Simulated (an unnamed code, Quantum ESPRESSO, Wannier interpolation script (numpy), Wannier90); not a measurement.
# Berry curvature and Hall response of Fe4N, part 2 of 3

How large a transverse current does the Berry curvature of Fe4N drive, and how does it follow the filling?

Quantum ESPRESSO and Wannier90; PBE, plane waves, spinors with spin–orbit coupling; Wannier interpolation.

So far. Step 2 (Self-consistent run): The run ends ferromagnetic, in the typed pattern.

### 7. Check of the interpolation

Level of this step: PBE plane-wave DFT on spinors with spin-orbit coupling, PseudoDojo norm-conserving fully relativistic potentials; Wannier interpolation (Wannier90).

Before any sum the model is held against the path.

File w.win:

```
(the same file with)
geninterp = true
```

Launch:

```bash
OMP_NUM_THREADS=1 postw90.x w > geninterp.out
```

What it wrote:

```text
[excerpt: banners, tables of k-points and intermediate centres left out]
                                    SYSTEM
                                    ------
                              Lattice Vectors (Ang)
                    a_1     3.673673   0.000000   0.000000
                    a_2     0.000000   3.673673   0.000000
                    a_3     0.000000   0.000000   3.673673
                   Unit Cell Volume:      49.57943  (Ang^3)
                        Reciprocal-Space Vectors (Ang^-1)
                    b_1     1.710328   0.000000   0.000000
                    b_2     0.000000   1.710328   0.000000
                    b_3     0.000000   0.000000   1.710328
 *----------------------------------------------------------------------------*
 |   Site       Fractional Coordinate          Cartesian Coordinate (Ang)     |
 +----------------------------------------------------------------------------+
 | fe   1   0.00000   0.50000   0.50000   |    0.00000   1.83684   1.83684    |
 | fe   2   0.50000   0.50000   0.00000   |    1.83684   1.83684   0.00000    |
 | fe   3   0.50000   0.00000   0.50000   |    1.83684   0.00000   1.83684    |
 | fe   4   0.00000   0.00000   0.00000   |    0.00000   0.00000   0.00000    |
 | n    1   0.50000   0.50000   0.50000   |    1.83684   1.83684   1.83684    |
 *----------------------------------------------------------------------------*
 *-------------------------------- POSTW90 -----------------------------------*
 |  Number of Wannier Functions               :                80             |
 |  Number of electrons per state             :                 1             |
 |  Scissor shift applied to conduction bands :             0.000             |
 |  Number of valence bands                   :       not defined             |
[... cut ...]
 |  Global interpolation k-points defined     :                 F             |
 *----------------------------------------------------------------------------*
 *----------------------------------------------------------------------------*
 *------------------------Generic Band Interpolation--------------------------*
 |  Compute Properties at given k-points      :                 T             |
 |  Calculate band gradients                  :                 F             |
 |  Write data into a single file             :                 T             |
 *----------------------------------------------------------------------------*
 *---------------------------------- K-MESH ----------------------------------*
 +----------------------------------------------------------------------------+
 |                    Distance to Nearest-Neighbour Shells                    |
 |                    ------------------------------------                    |
 |          Shell             Distance (Ang^-1)          Multiplicity         |
 |          -----             -----------------          ------------         |
 +----------------------------------------------------------------------------+
 | The b-vectors are chosen automatically                                     |
 | The following shells are used:                       1                     |
 +----------------------------------------------------------------------------+
 |                        Shell   # Nearest-Neighbours                        |
 |                        -----   --------------------                        |
 |                          1               6                                 |
 +----------------------------------------------------------------------------+
 | Completeness relation is fully satisfied [Eq. (B1), PRB 56, 12847 (1997)]  |
 +----------------------------------------------------------------------------+
 |                  b_k Vectors (Ang^-1) and Weights (Ang^2)                  |
 |                  ----------------------------------------                  |
 |            No.         b_k(x)      b_k(y)      b_k(z)        w_b           |
 |            ---        --------------------------------     --------        |
 +----------------------------------------------------------------------------+
 |                           b_k Directions (Ang^-1)                          |
 |                           -----------------------                          |
 |            No.           x           y           z                         |
 |            ---        --------------------------------                     |
 +----------------------------------------------------------------------------+
 Reading restart information from file w.chk :
 written on   at 23:35:30 ... done
 *---------------------------------------------------------------------------*
 |                      Generic Band Interpolation routines                  |
 *---------------------------------------------------------------------------*
 |                                All done.                                  |
 *---------------------------------------------------------------------------*
 *===========================================================================*
 *===========================================================================*
 All done: postw90 exiting
[key lines of the parts left out:]
|  Fermi energy (eV)                         :             0.000             |
```

Wannier model against the run's bands. The electronic bands at the labelled points (eV, zero at the Fermi level; # counts the bands kept):

| point | #30 | #31 | #32 | #33 | #34 | #35 | #36 | #37 |
| --- | --- | --- | --- | --- | --- | --- | --- | --- |
| Γ | -0.64 | -0.57 | -0.54 | -0.52 | 0.17 | 0.17 | 1.79 | 1.80 |
| halfway | -0.76 | -0.65 | -0.27 | -0.23 | 0.18 | 0.19 | 1.21 | 1.24 |
| X | -0.67 | -0.64 | -0.22 | 0.11 | 0.11 | 0.14 | 0.41 | 0.44 |
| halfway | -0.91 | -0.51 | -0.14 | -0.11 | -0.01 | 0.38 | 0.50 | 0.72 |
| M | -0.66 | -0.65 | -0.02 | 0.04 | 0.18 | 0.39 | 0.60 | 0.73 |
| halfway | -0.53 | -0.36 | -0.19 | -0.13 | -0.08 | 0.02 | 1.05 | 1.07 |
| Γ | -0.64 | -0.57 | -0.54 | -0.52 | 0.17 | 0.17 | 1.79 | 1.80 |
| halfway | -0.66 | -0.63 | 0.07 | 0.09 | 0.43 | 0.45 | 0.50 | 0.57 |
| R | -0.73 | -0.73 | -0.63 | -0.60 | -0.58 | -0.24 | -0.24 | 1.50 |
| halfway | -0.88 | -0.71 | -0.35 | 0.00 | 0.07 | 0.10 | 0.73 | 1.18 |
| X | -0.67 | -0.64 | -0.22 | 0.11 | 0.11 | 0.14 | 0.41 | 0.44 |

The same for DFT:

| point | #30 | #31 | #32 | #33 | #34 | #35 | #36 | #37 |
| --- | --- | --- | --- | --- | --- | --- | --- | --- |
| Γ | -0.64 | -0.57 | -0.54 | -0.52 | 0.17 | 0.17 | 1.79 | 1.80 |
| X | -0.67 | -0.64 | -0.22 | 0.11 | 0.11 | 0.14 | 0.41 | 0.44 |
| M | -0.66 | -0.65 | -0.02 | 0.04 | 0.18 | 0.39 | 0.60 | 0.73 |
| Γ | -0.64 | -0.57 | -0.54 | -0.52 | 0.17 | 0.17 | 1.79 | 1.80 |
| R | -0.73 | -0.73 | -0.63 | -0.60 | -0.58 | -0.24 | -0.24 | 1.50 |
| X | -0.67 | -0.64 | -0.22 | 0.11 | 0.11 | 0.14 | 0.41 | 0.44 |

This step gave:

```
miss along the path near the Fermi energy, r.m.s.  : 0.0071 eV
miss along the path near the Fermi energy, largest : 0.0919 eV
```

### 8. Hall conductivity by postw90

postw90 sums the same curvature point by point at zero temperature, here on a coarse mesh as a check of size and sign.

File w.win:

```
(the same file with)
berry = true
berry_task = ahc
berry_kmesh = 12 12 12
berry_curv_adpt_kmesh = 3
berry_curv_adpt_kmesh_thresh = 200
fermi_energy_min = 18.1060
fermi_energy_max = 20.1060
fermi_energy_step = 0.1
```

Launch:

```bash
OMP_NUM_THREADS=1 mpirun -n 4 postw90.x w > ahc.out
```

What it wrote:

```text
[excerpt: banners, tables of k-points and intermediate centres left out]
                                    SYSTEM
                                    ------
                              Lattice Vectors (Ang)
                    a_1     3.673673   0.000000   0.000000
                    a_2     0.000000   3.673673   0.000000
                    a_3     0.000000   0.000000   3.673673
                   Unit Cell Volume:      49.57943  (Ang^3)
                        Reciprocal-Space Vectors (Ang^-1)
                    b_1     1.710328   0.000000   0.000000
                    b_2     0.000000   1.710328   0.000000
                    b_3     0.000000   0.000000   1.710328
 *----------------------------------------------------------------------------*
 |   Site       Fractional Coordinate          Cartesian Coordinate (Ang)     |
 +----------------------------------------------------------------------------+
 | fe   1   0.00000   0.50000   0.50000   |    0.00000   1.83684   1.83684    |
 | fe   2   0.50000   0.50000   0.00000   |    1.83684   1.83684   0.00000    |
 | fe   3   0.50000   0.00000   0.50000   |    1.83684   0.00000   1.83684    |
 | fe   4   0.00000   0.00000   0.00000   |    0.00000   0.00000   0.00000    |
 | n    1   0.50000   0.50000   0.50000   |    1.83684   1.83684   1.83684    |
 *----------------------------------------------------------------------------*
 *-------------------------------- POSTW90 -----------------------------------*
 |  Number of Wannier Functions               :                80             |
 |  Number of electrons per state             :                 1             |
 |  Scissor shift applied to conduction bands :             0.000             |
 |  Number of valence bands                   :       not defined             |
[... cut ...]
 ==========  -423.4098  -446.8502  -451.0132
 Fermi energy (ev):   19.1060
  Points triggering refinement:   24( 1.39%)
 AHC (S/cm)       x          y          z
 ==========  -634.7938  -610.0100  -523.8690
 Fermi energy (ev):   19.2060
  Points triggering refinement:    6( 0.35%)
 AHC (S/cm)       x          y          z
 ==========  -595.8384  -576.9757  -582.1735
 Fermi energy (ev):   19.3060
  Points triggering refinement:   12( 0.69%)
 AHC (S/cm)       x          y          z
 ==========  -218.1365  -193.1489  -210.5915
 Fermi energy (ev):   19.4060
  Points triggering refinement:    0( 0.00%)
 AHC (S/cm)       x          y          z
 ==========  -292.3875  -289.4948  -290.0092
 Fermi energy (ev):   19.5060
  Points triggering refinement:   24( 1.39%)
 AHC (S/cm)       x          y          z
 ==========  -359.5132  -365.7670  -376.5711
 Fermi energy (ev):   19.6060
  Points triggering refinement:    9( 0.52%)
 AHC (S/cm)       x          y          z
 ==========  -277.0440  -265.4729  -291.2146
 Fermi energy (ev):   19.7060
  Points triggering refinement:    2( 0.12%)
 AHC (S/cm)       x          y          z
 ==========  -713.0844  -419.2149  -706.8579
 Fermi energy (ev):   19.8060
  Points triggering refinement:    0( 0.00%)
 AHC (S/cm)       x          y          z
 ==========  -143.6937  -144.0718  -145.3991
 Fermi energy (ev):   19.9060
  Points triggering refinement:    0( 0.00%)
 AHC (S/cm)       x          y          z
 ==========  -231.9790  -229.5137  -211.6748
 Fermi energy (ev):   20.0060
  Points triggering refinement:   10( 0.58%)
 AHC (S/cm)       x          y          z
 ==========  -557.2268  -563.8615  -540.2254
 Fermi energy (ev):   20.1060
  Points triggering refinement:    9( 0.52%)
 AHC (S/cm)       x          y          z
 ==========  -362.1986  -362.1526  -285.5673
 *===========================================================================*
 *===========================================================================*
 All done: postw90 exiting
```

T = 0 K, mesh [12, 12, 12]. Table of anomalous Hall conductivity by shift of the Fermi energy, zero at the Fermi energy typed for the model:

| shift of the Fermi energy (eV) | yz (S/cm) | zx (S/cm) | xy (S/cm) |
| --- | --- | --- | --- |
| -1.000 | 88.1 | 23.1 | 117 |
| -0.900 | -210 | -91.3 | -76 |
| -0.800 | -427 | -434 | -383 |
| -0.700 | -610 | -506 | -576 |
| -0.600 | -203 | -232 | -215 |
| -0.500 | -122 | -133 | -120 |
| -0.400 | -212 | -222 | -208 |
| -0.300 | -214 | -277 | -176 |
| -0.200 | -476 | -556 | -470 |
| -0.100 | -423 | -447 | -451 |
| 0.000 | -635 | -610 | -524 |
| 0.100 | -596 | -577 | -582 |
| 0.200 | -218 | -193 | -211 |
| 0.300 | -292 | -290 | -290 |
| 0.400 | -360 | -366 | -377 |
| 0.500 | -277 | -266 | -291 |
| 0.600 | -713 | -419 | -707 |
| 0.700 | -144 | -144 | -145 |
| 0.800 | -232 | -230 | -212 |
| 0.900 | -557 | -564 | -540 |
| 1.000 | -362 | -362 | -286 |

The scan is centred on the Fermi energy typed for the model. At zero temperature and on this coarse mesh it is a rough check: at zero shift it gives (-635, -610, -524) S/cm, and the dense sum at 300 K, made further on, gives (-1004, -1004, -1004).

[end of part 2 of 3]

[Logs and program files are shortened in this print: banners, set-up blocks, solver, clock and traceback lines can be left out without a mark of their own.]

[Logs are printed without paths, hosts, clocks, repeated set-up lines and the standing remarks that a program may print on its own settings, such as how far it seeks lower states.]

[Hosts, paths, dates, database ids (printed as entryN), source tags and the programs' standing remarks are cut or masked in the printed files.]

[Where a cell is said to come from a database of computed structures, the database is the Materials Project.]

[Lattice constants of own cells that a recipe calls measured were typed without a cited source.]

[This study's Quantum ESPRESSO runs used version 7.5.]
